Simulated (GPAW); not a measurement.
# Si K-edge XANES of Si on a C site in HfC, part 3 of 3

What would an atomic-resolution core-loss or X-ray measurement see at and around this defect? System: Si on a C site in HfC.

GPAW 26.7.0; X-ray absorption from dipole matrix elements to empty bands, plane-wave PAW PBE.

So far. Step 7 (Spectrum with XCH, C atom 10): Main maxima below 24 eV (height): 4.9 eV (1.68) and 10.2 eV (2.17). A K edge sees empty p states; the first features are C p mixed into the empty d states of the Hf neighbours, and the broad ones above probably into the cations' higher empty bands. Step 7 (Spectrum with XCH, C atom 10): The total-energy difference is 288.19 eV.

The database entry behind the starting cell differs from later determinations by our own check (about 0.2 % long), so it need not match the best structure at ambient conditions.

## 8. Spectrum with XCH, C atom 16

The holes are 6.6 Å apart. The excited electron is kept in the cell, where it fills the lowest empty states and screens the hole. After the field has converged, empty bands are computed with the density fixed and the dipole matrix elements are summed.

The absorber has 6 Hf at 2.23 Å (octahedral; 4.7 Å from the defect atom).

File xas.py:

```python
import numpy as np
from ase import Atoms
from ase.parallel import parprint, paropen
from gpaw import GPAW, PW, FermiDirac, Mixer, MixerDif, setup_paths
from gpaw.test import gen
setup_paths.insert(0, '.')
gen('C', name='fch1s', xcname='PBE', corehole=(1, 0, 1), write_xml=True)
from gpaw.mpi import world
world.barrier()

atoms = Atoms('Hf8SiC7',
    cell=[[0, 4.65, 4.65],
     [4.65, 0, 4.65],
     [4.65, 4.65, 0]],
    scaled_positions=[[0.25, 0.25, 0.25],
     [0.2603638, 0.2603638, 0.7396362],
     [0.2603638, 0.7396362, 0.2603638],
     [0.7396362, 0.2603638, 0.2603638],
     [0.2603638, 0.7396362, 0.7396362],
     [0.7396362, 0.2603638, 0.7396362],
     [0.7396362, 0.7396362, 0.2603638],
     [0.75, 0.75, 0.75],
     [0, 0, 0],
     [0, 0, 0.5],
     [0, 0.5, 0],
     [0.5, 0, 0],
     [0, 0.5, 0.5],
     [0.5, 0, 0.5],
     [0.5, 0.5, 0],
     [0.5, 0.5, 0.5]],
    pbc=True)
atoms.calc = calc = GPAW(legacy_gpaw=True, mode=PW(400, force_complex_dtype=True), xc='PBE', setups={15: 'fch1s'},
    kpts={'size': (4, 4, 4), 'gamma': True}, occupations=FermiDirac(0.1),
    charge=-1, mixer=Mixer(0.1, 5, 50), maxiter=150,
    convergence={'density': 0.0001, 'eigenstates': 1e-6}, txt='scf.txt')
energy = atoms.get_potential_energy() + calc.get_reference_energy()
ef = calc.get_fermi_level()
out = dict(energy=energy, fermi=ef, forces=atoms.get_forces().tolist())
parprint(f'all-electron energy {energy:.4f} eV, Fermi level {ef:.4f} eV')
ev = np.array([[calc.get_eigenvalues(k, s) for k in range(len(calc.get_ibz_k_points()))] for s in range(calc.get_number_of_spins())])
out['homo'], out['lumo'], out['counts'] = ev[ev < ef].max(), ev[ev > ef].min(), sorted(set((ev < ef).sum((0, 2)).tolist()))
out['filled'] = (ev[:, 0] < ef).sum(1).tolist()

from ase.units import Ha
from gpaw.xas import dipole_matrix_elements
nb = int(calc.get_number_of_electrons() / 2) + 136
top, nb = nb, nb + 8 + nb // 12
nscf = calc.fixed_density(kpts={'size': (5, 5, 5), 'gamma': True}, nbands=nb,
    convergence={'bands': top, 'eigenstates': 5e-3}, maxiter=60, txt='nscf.txt')
cell = atoms.cell.array
ops = [cell.T @ U.T @ np.linalg.inv(cell.T) for U in nscf.wfs.kd.symmetry.op_scc]
E = np.arange(-6, 28, 0.1)
fwhm = np.interp(E, [4, 25], [0.9, 3.5])
Y, X, zero, highest = 0, 0, 1e9, 1e9
for spin in range(nscf.get_number_of_spins()):
    wfs = nscf.wfs
    mine = wfs.bd.get_slice()  # this rank's bands
    A = dipole_matrix_elements(wfs.setups[15])
    eps = np.zeros((wfs.kd.nibzkpts, nb))
    d = np.zeros((3, A.shape[1], wfs.kd.nibzkpts, nb), complex)
    for kpt in wfs.kpt_u:
        if kpt.s == spin and 15 in kpt.P_ani:
            eps[kpt.k, mine] = kpt.eps_n * Ha
            d[:, :, kpt.k, mine] = (kpt.weight * wfs.nspins / 2) ** 0.5 * np.inner(A, kpt.P_ani[15])
    world.sum(eps)
    world.sum(d)
    T = np.einsum('amkn,bmkn->abkn', d, d.conj()).real
    T = sum(np.einsum('ai,ijkn,bj->abkn', R, T, R) for R in ops) / len(ops)
    empty = eps > ef
    zero, highest = min(zero, eps[empty].min()), min(highest, eps[:, top - 1].min())
    lines = [(eps, T, empty)] if spin == 0 else lines + [(eps, T, empty)]
for eps, T, empty in lines:
    f = np.einsum('aakn->akn', T).reshape(3, -1)
    x = eps.ravel() - zero
    w = np.interp(x, E, fwhm) / 2.35482
    g = np.exp(-0.5 * ((E[:, None] - x) / w) ** 2) / (w * (2 * np.pi) ** 0.5)
    Y = Y + (f * empty.ravel()) @ g.T
    X = X + (f * ~empty.ravel()) @ g.T
out.update(E=E.round(2).tolist(), xas=Y.tolist(), xes=X.tolist(), zero=zero, valid=highest - zero, nk=len(eps), nb=nb)
for i in range(0, len(E), 10):
    parprint(f'{E[i]:7.2f}', *(f'{v:10.3e}' for v in Y[:, i]))
import json
with paropen('out.json', 'w') as f:
    json.dump(out, f)
```

On the command line:

```bash
$ OMP_NUM_THREADS=1 mpirun -n 4 gpaw python xas.py
```

Numbers of over 12 decimals in the logs are rounded to 6 here.

The program printed:

```text
Input parameters:
  charge: -1
  convergence: {density: 0.0001,
                eigenstates: 1e-06}
  kpts: {gamma: True,
         size: (4, 4, 4)}
  maxiter: 150
  mixer: {backend: pulay,
          beta: 0.1,
          method: separate,
          nmaxold: 5,
          weight: 50}
  mode: {ecut: 400.0,
         force_complex_dtype: True,
         name: pw}
  occupations: {fixmagmom: False,
[...]
*p    :     0.215906
*d    :     0.000000
--------------------------------

Diagonalizing with gridspacing h=0.050

state   all-electron     PAW
-------------------------------
2s:      -1.099219    -1.100079
2p:      -0.784094    -0.785584
*d:                   -0.070724
*f:                   -0.014625
-------------------------------
all-electron energy -3294020.7143 eV, Fermi level 11.7025 eV
[...]
26.00  1.387e-04  1.387e-04  1.387e-04
  27.00  1.751e-04  1.751e-04  1.751e-04
[key lines of the parts left out:]
Converged after 15 iterations.
Dipole moment: (-0.000000, -0.000000, -0.000000) |e|*Ang
Free energy:   -156.480932
Fermi level: 11.70250
```

Run time: 77 s. Hardware: 4 MPI ranks of Arm Neoverse V1, shared host; peak memory 0.35 GiB.

The C K spectrum, C atom 16, excited-electron core hole (neutral cell) (energy from the lowest empty level; intensity scaled to a mean of 1 over the first 20 eV):

```tsv
E (eV)	intensity
-2.00	0.00
-1.25	0.00
-0.50	0.03
0.25	0.44
1.00	0.64
1.75	0.74
2.50	0.98
3.25	1.38
4.00	2.02
4.75	2.77
5.50	2.10
6.25	0.62
7.00	0.28
7.75	0.34
8.50	0.40
9.25	0.73
10.00	1.34
10.75	1.61
11.50	1.35
12.25	1.16
13.00	1.15
13.75	1.20
14.50	1.30
15.25	1.21
16.00	0.88
16.75	0.59
17.50	0.44
18.25	0.37
19.00	0.33
19.75	0.31
20.50	0.29
21.25	0.28
22.00	0.28
22.75	0.30
23.50	0.35
24.25	0.40
25.00	0.47
25.75	0.55
26.50	0.66
27.25	0.78
```

Main maxima below 24 eV (height): 5.0 eV (2.93), 10.7 eV (1.61) and 14.6 eV (1.30). 

The total-energy difference is 288.52 eV. With the free-atom term of -6.71 eV for this edge, the photon energy is 281.81 eV.

## 9. The sites side by side

```tsv
atom	surroundings	onset shift (eV)	energy of the highest intensity below 16 eV
10	6 Hf at 2.33 Å (octahedral; 3.3 Å from the defect atom)	+0.00	10.2
16	6 Hf at 2.23 Å (octahedral; 4.7 Å from the defect atom)	+0.34	5.0
```

On one energy scale, from the first site's zero:

```tsv
E (eV)	atom 10	atom 16
-2.0	0.00	0.00
-1.0	0.00	0.00
0.0	0.32	0.08
1.0	0.73	0.62
2.0	0.97	0.71
3.0	1.15	1.01
4.0	1.41	1.83
5.0	1.67	2.65
6.0	0.95	1.68
7.0	0.94	0.34
8.0	1.32	0.33
9.0	1.56	0.44
10.0	2.15	1.06
11.0	1.84	1.61
12.0	1.28	1.28
13.0	0.92	1.15
14.0	0.65	1.19
15.0	0.57	1.30
16.0	0.52	1.04
17.0	0.39	0.62
18.0	0.28	0.42
19.0	0.26	0.34
20.0	0.32	0.31
21.0	0.38	0.29
22.0	0.45	0.27
23.0	0.56	0.30
24.0	0.67	0.36
25.0	0.73	0.43
26.0	0.78	0.54
27.0	0.88	0.69
```

## 10. What came out

```json
{
 "absorber and edge": "Si K, atom 9 of the ground-state input (counted from 1)",
 "surroundings": "6 Hf at 2.42 Å (octahedral; the defect atom itself)",
 "highest intensity below 16 eV": "14.2 eV above the zero, height 2.61",
 "photon energy of the zero, with the added terms": "1833.8 eV (raw 1848.8 eV; uncertain by a few eV)"
}
```

In words: The Si K edge of atom 9, with 6 Hf at 2.42 Å (octahedral; the defect atom itself), has its highest intensity of the first 16 eV at 14.2 eV above the zero, near 1848 eV in photon energy (uncertain by a few eV), 2.6 times the mean level of the first 20 eV (Gaussian full width 0.9 eV up to 4 eV, rising linearly to 3.5 eV at 25 eV). The C K spectra of the 2 sites differ in shape by up to 45 % r.m.s. after the best shift, and their zeros spread over 0.34 eV. In so small a cell the defects form an ordered array, and no site is far from one. The mesh is coarse (0.23 Å⁻¹ between points), so small maxima may be mesh ripples.

[Banner, clock and machine lines of the logs are left out without a mark of their own.]

[Logs are printed without paths, hosts, clocks, repeated set-up lines and the standing remarks that a program may print on its own settings, such as how far it seeks lower states.]

[Hosts, paths, dates, database ids (printed as entryN), source tags and the programs' standing remarks are cut or masked in the printed files.]

[Lists of maxima count a maximum above −3 eV only where it reaches 4 % of the highest in the window and stands out from its surroundings by 2 % of it (1.5 % where it reaches 55 %); shoulders and weaker maxima are passed over, and of the rest the first, up to two pre-edge ones and the few strongest are named.]
